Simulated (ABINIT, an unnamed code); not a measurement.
# How the form of the self-energy moves the gap of SnS2 (Berndtite-2T)

Aim: compare treatments of exchange, screening and correlation for the gap of SnS2 (Berndtite-2T).

Calculated with ABINIT 10.8.3; PBEsol and many-body steps on it, plane waves.

The database entry behind the starting cell differs from later determinations by our own check (c about 0.5 % short), so it need not match the best structure at ambient conditions.

## (1) Starting point

The structure is trigonal, space group P-3m1 (No. 164). The conventional cell has a = 3.639 Å, b = 3.639 Å, c = 5.868 Å, α = 90.00°, β = 90.00°, γ = 120.00°. Nearest to Sn lie 6 S at 2.56 Å. Nearest to S lie 3 Sn at 2.56 Å. Farther neighbours and most contacts between anions are not listed.

The cell and positions come from the Crystallography Open Database and are kept as given unless a step says otherwise.

## (2) Empty states on the mesh, 3×3×2 mesh, 237 bands

This step: ABINIT 10.8.3; DFT, PBEsol, plane waves, norm-conserving pseudopotentials.

The sums over transitions need many empty states on a uniform mesh; this step solves for them.

run.abi reads:

```
acell 3*1.0 Angstrom
rprim 
  3.639000000016 -0.000000000004 0.000000000000
  -1.819500000005 3.151466444388 0.000000000000
  0.000000000000 0.000000000000 5.868000000000
ntypat 2
znucl 50 16
natom 3
typat 1 2 2
xred 
  0.000000000000 0.000000000000 0.000000000000
  0.333333333333 0.666666666667 0.250000000000
  0.666666666667 0.333333333333 0.750000000000
pp_dirpath "pseudos"
pseudos "Sn.upf, S.upf"
ecut 38
ngkpt 3 3 2
nshiftk 1
shiftk 0 0 0
kptopt 1
chksymbreak 0
iscf -2
irdden 1
istwfk *1
nband 237
nbdbuf 20
tolwfr 1e-09
nstep 60
prtvol 0
indata_prefix "in"
outdata_prefix "out"
tmpdata_prefix "tmp"
```

Run with:

```console
$ OMP_NUM_THREADS=1 mpirun -n 4 abinit run.abi > log
```

Numbers of over 12 decimals in the logs are rounded to 6 here.

Output:

```text
.Version 10.8.3 of ABINIT. v10.8.2 released Aug 2026.

 Symmetries : space group P-3 m 1 (#164); Bravais hP (primitive hexag.)
[... echo of the input left out ...]
== DATASET  1 ==================================================================
-   mpi_nproc: 4, omp_nthreads: 1 (-1 if OMP is not activated)

--- !DatasetInfo
iteration_state: {dtset: 1, }
dimensions: {natom: 3, nkpt: 6, mband: 237, nsppol: 1, nspinor: 1, nspden: 1, mpw: 5155, }
cutoff_energies: {ecut:  38.0, pawecutdg:  -1.0, }
[...]
4.26023    4.26332    4.26332    4.28207    4.30076    4.30280    4.33303    4.33303
   4.33358    4.33358    4.35681    4.35684    4.35685    4.35697    4.36883    4.36883
   4.37253    4.38914    4.41586    4.41729    4.42065
 prteigrs : prtvol=0 or 1, do not print more k-points.

== END DATASET(S) ==============================================================
================================================================================

 -outvars: echo values of variables after computation  --------
            nband         237
             nkpt           6
          spgroup         164
 [... the other variables as echoed above ...]

 Calculation completed.
```

It took 1.9 min on 4 MPI ranks of Arm Neoverse V1, shared host; peak memory 0.44 GiB.

This step gave:

| Item | Value |
| --- | --- |
| gap | 1.819 eV |
| k of the valence top | 0, 0, 0 |
| k of the conduction bottom | 0.3333, 0, 0.5 |
| least direct gap | 1.859 eV |
| k points computed | 6 |
| lowest point of the top converged band, above the valence top | 109.3558 eV |

On this mesh the gap is 1.819 eV.

The density comes from a self-consistent run that is not shown.

## (3) Screening, 3×3×2 mesh, 98 bands, screening to 141.5 eV

The RPA dielectric matrix is built and inverted for each q.

This step: RPA screening on PBEsol, plane waves, norm-conserving pseudopotentials.

run.abi: that of step 2 with these lines changed.

```diff
@@ -21,10 +21,11 @@
 chksymbreak 0
-iscf -2
-irdden 1
 istwfk *1
-nband 237
-nbdbuf 20
-tolwfr 1e-09
-nstep 60
-prtvol 0
+occopt 1
+irdwfk 1
+optdriver 3
+nband 98
+ecuteps 5.2
+inclvkb 2
+awtr 1
+symchi 1
 indata_prefix "in"
```

Output:

```text
.Version 10.8.3 of ABINIT. v10.8.2 released Aug 2026.

 Symmetries : space group P-3 m 1 (#164); Bravais hP (primitive hexag.)
[... echo of the input left out ...]
== DATASET  1 ==================================================================
-   mpi_nproc: 4, omp_nthreads: 1 (-1 if OMP is not activated)

--- !DatasetInfo
iteration_state: {dtset: 1, }
dimensions: {natom: 3, nkpt: 6, mband: 98, nsppol: 1, nspinor: 1, nspden: 1, mpw: 5155, }
cutoff_energies: {ecut:  38.0, pawecutdg:  -1.0, }
electrons: {nelect:   3.40000000E+01, charge:   0.00000000E+00, occopt:   1.00000000E+00, tsmear:   1.00000000E-02, }

 SCREENING: Calculation of the susceptibility and dielectric matrices

 Based on a program developped by R.W. Godby, V. Olevano, G. Onida, and L. Reining.
 Incorporated in ABINIT by V. Olevano, G.-M. Rignanese, and M. Torrent.
.Using double precision arithmetic ; gwpc =  8

[... cell and pseudopotentials left out ...]
--------------------------------------------------------------------------------

 ==== K-mesh for the wavefunctions ====
 Number of points in the irreducible wedge :     6
[... list of points left out ...]
 Together with 12 symmetry operations and time-reversal symmetry
 yields    18 points in the full Brillouin Zone.

 ==== Q-mesh for the screening function ====
 Number of points in the irreducible wedge :     6
[... list of points left out ...]
 Together with 12 symmetry operations and time-reversal symmetry
 yields    18 points in the full Brillouin Zone.

 setmesh: FFT mesh size selected  =    24x   24x   45
          total number of points  =        25920

 vcoul_init : cutoff-mode = AUXILIARY_FUNCTION
 q-points for optical limit:   1
     1)      0.000010    0.000020    0.000030

- screening: taking advantage of time-reversal symmetry
- Maximum band index for partially occupied states nbvw = 17
- Remaining bands to be divided among processors   nbcw = 81
- Number of bands treated by each node ~20

 Number of electrons calculated from density =   34.0000; Expected =   34.0000
 average of density, n =  0.074868
 r_s =    1.4719
 omega_plasma =   26.3939 [eV]

 calculating chi0 at frequencies [eV] :
  1    0.000000E+00    0.000000E+00
  2    0.000000E+00    2.639395E+01

--------------------------------------------------------------------------------
  q-point number  1        q = ( 0.000000, 0.000000, 0.000000) [r.l.u.]
--------------------------------------------------------------------------------
[... chi0 elements left out ...]
 For q-point:  0.000010 0.000020 0.000030
  dielectric constant =  11.8627
  dielectric constant without local fields =  13.7654

  Average fulfillment of the sum rule on Im[epsilon] for q-point    1 :     56.22  [%]
[... wings left out ...]
  q-point number  2        q = ( 0.333333, 0.000000, 0.000000) [r.l.u.]
--------------------------------------------------------------------------------
[... chi0 elements left out ...]
  Average fulfillment of the sum rule on Im[epsilon] for q-point    2 :     61.29  [%]

 [... 4 further q-points ...]
```

The job ended after 20 s (4 MPI ranks; peak memory 0.77 GiB).

This step gave:

| Item | Value |
| --- | --- |
| ε∞ with local fields, on this mesh, along the program's q direction | 11.86 |
| the same without local fields | 13.77 |
| plasma frequency | 26.39 eV |
| plane waves in the screening matrix | 263 |

Local fields lower ε∞ by 14 %. On a Γ-centred mesh this coarse the value itself is usually too large, while a short band sum pulls it down.

## (4) G0W0, Godby-Needs plasmon pole

The self-energy is evaluated for the states that the input lists, and the levels follow from it, in one-shot runs by the linearised quasiparticle equation.

This step: G0W0 on PBEsol, plane waves, norm-conserving pseudopotentials.

run.abi: that of step 3 with these lines changed.

```diff
@@ -24,8 +24,17 @@
 irdwfk 1
-optdriver 3
+optdriver 4
 nband 98
+gwcalctyp 0
+ecutsigx 38
+symsigma 1
+nkptgw 2
+kptgw 
+  0.0000000000 0.0000000000 0.0000000000
+  0.3333333333 0.0000000000 0.5000000000
+bdgw 
+  15 19
+  16 19
 ecuteps 5.2
-inclvkb 2
-awtr 1
-symchi 1
+irdscr 1
+ppmodel 1
 indata_prefix "in"
```

Output:

```text
.Version 10.8.3 of ABINIT. v10.8.2 released Aug 2026.

 Symmetries : space group P-3 m 1 (#164); Bravais hP (primitive hexag.)
[... echo of the input left out ...]
== DATASET  1 ==================================================================
-   mpi_nproc: 4, omp_nthreads: 1 (-1 if OMP is not activated)

--- !DatasetInfo
iteration_state: {dtset: 1, }
dimensions: {natom: 3, nkpt: 6, mband: 98, nsppol: 1, nspinor: 1, nspden: 1, mpw: 5155, }
cutoff_energies: {ecut:  38.0, pawecutdg:  -1.0, }
electrons: {nelect:   3.40000000E+01, charge:   0.00000000E+00, occopt:   1.00000000E+00, tsmear:   1.00000000E-02, }

 SIGMA: Calculation of the GW corrections

 Based on a program developped by R.W. Godby, V. Olevano, G. Onida, and L. Reining.
 Incorporated in ABINIT by V. Olevano, G.-M. Rignanese, and M. Torrent.
.Using double precision arithmetic ; gwpc =  8

[... cell and pseudopotentials left out ...]
--------------------------------------------------------------------------------

 ==== K-mesh for the wavefunctions ====
 Number of points in the irreducible wedge :     6
[... list of points left out ...]
 Together with 12 symmetry operations and time-reversal symmetry
 yields    18 points in the full Brillouin Zone.

 ==== Q-mesh for screening function ====
 Number of points in the irreducible wedge :     6
[... list of points left out ...]
 Together with 12 symmetry operations and time-reversal symmetry
 yields    18 points in the full Brillouin Zone.

 vcoul_init : cutoff-mode = AUXILIARY_FUNCTION
 q-points for optical limit:   1
     1)      0.000010    0.000020    0.000030
 setmesh: FFT mesh size selected  =    36x   36x   64
          total number of points  =        82944

 Number of electrons calculated from density =   34.0000; Expected =   34.0000
 average of density, n =  0.074868
 r_s =    1.4719
 omega_plasma =   26.3939 [eV]

 === KS Band Gaps ===
  >>>> For spin  1
   Minimum direct gap =   1.8593 [eV], located at k-point      :   0.0000  0.0000  0.0000
   Fundamental gap    =   1.8187 [eV], Top of valence bands at :   0.0000  0.0000  0.0000
                                       Bottom of conduction at :   0.3333  0.0000  0.5000
 SIGMA fundamental parameters:
 PLASMON POLE MODEL  1
 number of plane-waves for SigmaX                 5155
 number of plane-waves for SigmaC and W            263
 number of plane-waves for wavefunctions          5155
 number of bands                                    98
 number of independent spin polarizations            1
 number of spinorial components                      1
 number of k-points in IBZ                           6
 number of q-points in IBZ                           6
 number of symmetry operations                      12
 number of k-points in BZ                           18
 number of q-points in BZ                           18
 number of frequencies for dSigma/dE                 9
 frequency step for dSigma/dE [eV]                0.25
 number of omega for Sigma on real axis              0
 max omega for Sigma on real axis  [eV]           0.00
 zcut for avoiding poles [eV]                     0.10

 EPSILON^-1 parameters (SCR file):
 dimension of the eps^-1 matrix on file            263
 dimension of the eps^-1 matrix used               263
 number of plane-waves for wavefunctions          5155
 number of bands                                    98
 number of q-points in IBZ                           6
 number of frequencies                               2
 number of real frequencies                          1
 number of imag frequencies                          1

 matrix elements of self-energy operator (all in [eV])

 Perturbative Calculation

--- !SelfEnergy_ee
iteration_state: {dtset: 1, }
kpoint     : [   0.000,    0.000,    0.000, ]
spin       : 1
KS_gap     :    1.859
QP_gap     :    2.865
Delta_QP_KS:    1.005
data: !SigmaeeData |
     Band     E0 <VxcDFT>   SigX SigC(E0)      Z dSigC/dE  Sig(E)    E-E0       E
       15   4.435 -13.574 -16.290   2.276   0.770  -0.299 -13.913  -0.339   4.096
       16   4.435 -13.574 -16.290   2.276   0.770  -0.299 -13.913  -0.339   4.096
       17   4.824 -13.400 -16.051   2.182   0.770  -0.298 -13.762  -0.361   4.463
       18   6.683 -13.131  -8.840  -3.483   0.797  -0.254 -12.487   0.644   7.327
       19   8.331 -11.117  -6.266  -4.083   0.809  -0.236 -10.496   0.621   8.952

--- !SelfEnergy_ee
iteration_state: {dtset: 1, }
kpoint     : [   0.333,    0.000,    0.500, ]
spin       : 1
KS_gap     :    2.369
QP_gap     :    3.357
Delta_QP_KS:    0.988
data: !SigmaeeData |
     Band     E0 <VxcDFT>   SigX SigC(E0)      Z dSigC/dE  Sig(E)    E-E0       E
       16   3.724 -12.645 -15.550   2.383   0.772  -0.296 -13.048  -0.403   3.321
       17   4.274 -13.273 -16.028   2.279   0.770  -0.299 -13.639  -0.366   3.908
       18   6.643 -12.888  -8.910  -3.197   0.795  -0.257 -12.266   0.621   7.264
       19   9.670 -11.087  -6.245  -4.144   0.803  -0.246 -10.526   0.560  10.230

== END DATASET(S) ==============================================================
================================================================================

 -outvars: echo values of variables after computation  --------
           etotal      0.0000000000E+00
            nband          98
             nkpt           6
          spgroup         164
 [... the other variables as echoed above ...]

 Calculation completed.
```

The job ended after 9.9 s (4 MPI ranks; peak memory 0.7 GiB; 40 s of CPU time).

This step gave:

```yaml
g0w0_gap_on_the_points_computed: 2.801 eV
starting_gap_on_the_mesh: 1.819 eV
k_of_the_valence_top: 0, 0, 0
k_of_the_conduction_bottom: 0.3333, 0, 0.5
z_at_the_valence_top: 0.77
z_at_the_conduction_bottom: 0.795
least_direct_g0w0_gap_on_the_computed_points: 2.864 eV
```

The gap on the mesh goes from 1.82 eV to 2.80 eV, a correction of +0.98 eV.

## (5) G0W0, von der Linden-Horsch plasmon pole

run.abi: that of step 4 with these lines changed.

```diff
@@ -38,3 +38,3 @@
 irdscr 1
-ppmodel 1
+ppmodel 3
 indata_prefix "in"
```

Output:

```text
.Version 10.8.3 of ABINIT. v10.8.2 released Aug 2026.

 Symmetries : space group P-3 m 1 (#164); Bravais hP (primitive hexag.)
[... echo of the input left out ...]
== DATASET  1 ==================================================================
-   mpi_nproc: 4, omp_nthreads: 1 (-1 if OMP is not activated)

--- !DatasetInfo
iteration_state: {dtset: 1, }
dimensions: {natom: 3, nkpt: 6, mband: 98, nsppol: 1, nspinor: 1, nspden: 1, mpw: 5155, }
cutoff_energies: {ecut:  38.0, pawecutdg:  -1.0, }
electrons: {nelect:   3.40000000E+01, charge:   0.00000000E+00, occopt:   1.00000000E+00, tsmear:   1.00000000E-02, }

 SIGMA: Calculation of the GW corrections

 Based on a program developped by R.W. Godby, V. Olevano, G. Onida, and L. Reining.
 Incorporated in ABINIT by V. Olevano, G.-M. Rignanese, and M. Torrent.
.Using double precision arithmetic ; gwpc =  8

[... cell and pseudopotentials left out ...]
--------------------------------------------------------------------------------

 ==== K-mesh for the wavefunctions ====
 Number of points in the irreducible wedge :     6
[... list of points left out ...]
 Together with 12 symmetry operations and time-reversal symmetry
 yields    18 points in the full Brillouin Zone.

 ==== Q-mesh for screening function ====
 Number of points in the irreducible wedge :     6
[... list of points left out ...]
 Together with 12 symmetry operations and time-reversal symmetry
 yields    18 points in the full Brillouin Zone.

 vcoul_init : cutoff-mode = AUXILIARY_FUNCTION
 q-points for optical limit:   1
     1)      0.000010    0.000020    0.000030
 setmesh: FFT mesh size selected  =    36x   36x   64
          total number of points  =        82944

 Number of electrons calculated from density =   34.0000; Expected =   34.0000
[...]
number of omega for Sigma on real axis              0
 max omega for Sigma on real axis  [eV]           0.00
 zcut for avoiding poles [eV]                     0.10

 EPSILON^-1 parameters (SCR file):
 dimension of the eps^-1 matrix on file            263
 dimension of the eps^-1 matrix used               263
 number of plane-waves for wavefunctions          5155
 number of bands                                    98
 number of q-points in IBZ                           6
 number of frequencies                               2
 number of real frequencies                          1
 number of imag frequencies                          1

 matrix elements of self-energy operator (all in [eV])

 Perturbative Calculation

--- !SelfEnergy_ee
iteration_state: {dtset: 1, }
kpoint     : [   0.000,    0.000,    0.000, ]
spin       : 1
KS_gap     :    1.859
QP_gap     :    2.966
Delta_QP_KS:    1.106
data: !SigmaeeData |
     Band     E0 <VxcDFT>   SigX SigC(E0)      Z dSigC/dE  Sig(E)    E-E0       E
       15   4.435 -13.574 -16.290   1.892   0.822  -0.216 -14.252  -0.678   3.757
       16   4.435 -13.574 -16.290   1.892   0.822  -0.216 -14.252  -0.678   3.757
       17   4.824 -13.400 -16.051   1.790   0.821  -0.217 -14.108  -0.707   4.117
[...]
--- !SelfEnergy_ee
iteration_state: {dtset: 1, }
kpoint     : [   0.333,    0.000,    0.500, ]
spin       : 1
KS_gap     :    2.369
QP_gap     :    3.457
Delta_QP_KS:    1.089
data: !SigmaeeData |
     Band     E0 <VxcDFT>   SigX SigC(E0)      Z dSigC/dE  Sig(E)    E-E0       E
[...]
18   6.643 -12.888  -8.910  -3.538   0.842  -0.187 -12.517   0.371   7.013
       19   9.670 -11.087  -6.245  -4.456   0.852  -0.174 -10.759   0.328   9.998

== END DATASET(S) ==============================================================
================================================================================

 -outvars: echo values of variables after computation  --------
           etotal      0.0000000000E+00
            nband          98
             nkpt           6
          spgroup         164
 [... the other variables as echoed above ...]

 Calculation completed.
```

The job ended after 5.8 s (4 MPI ranks; peak memory 0.58 GiB).

This step gave:

- G0W0 gap on the points computed: 2.896 eV
- starting gap on the mesh: 1.819 eV
- k of the valence top: 0, 0, 0
- k of the conduction bottom: 0.3333, 0, 0.5
- Z at the valence top: 0.821
- Z at the conduction bottom: 0.842
- least direct G0W0 gap on the computed points: 2.965 eV

Against G0W0 in ABINIT (3×3×2 mesh, 98 bands, screening to 141.5 eV, Godby-Needs plasmon pole), the gap moves by +0.095 eV.

(Continued in part 2 of 2.)

[Paths, hosts, dates, memory and timing lines, banners, echoed tables and standing remarks are left out of the program output.]

[Logs are printed without paths, hosts, clocks, repeated set-up lines and the standing remarks that a program may print on its own settings, such as how far it seeks lower states.]

[Runs of the session that timed out or met a known fault of the program may be left out.]

[Hosts, paths, dates, database ids (printed as entryN), source tags and the programs' standing remarks are cut or masked in the printed files.]

[G0W0 gaps are taken among the corrected bands and points alone; a level outside them can change the order at an edge.]

[Where the unnamed code stands beside ABINIT at settings called matched, ABINIT's density can come from a denser mesh and the files from another edition; pairs whose starting gaps differed by over 0.03 eV were left out, so agreement reads better than it is.]
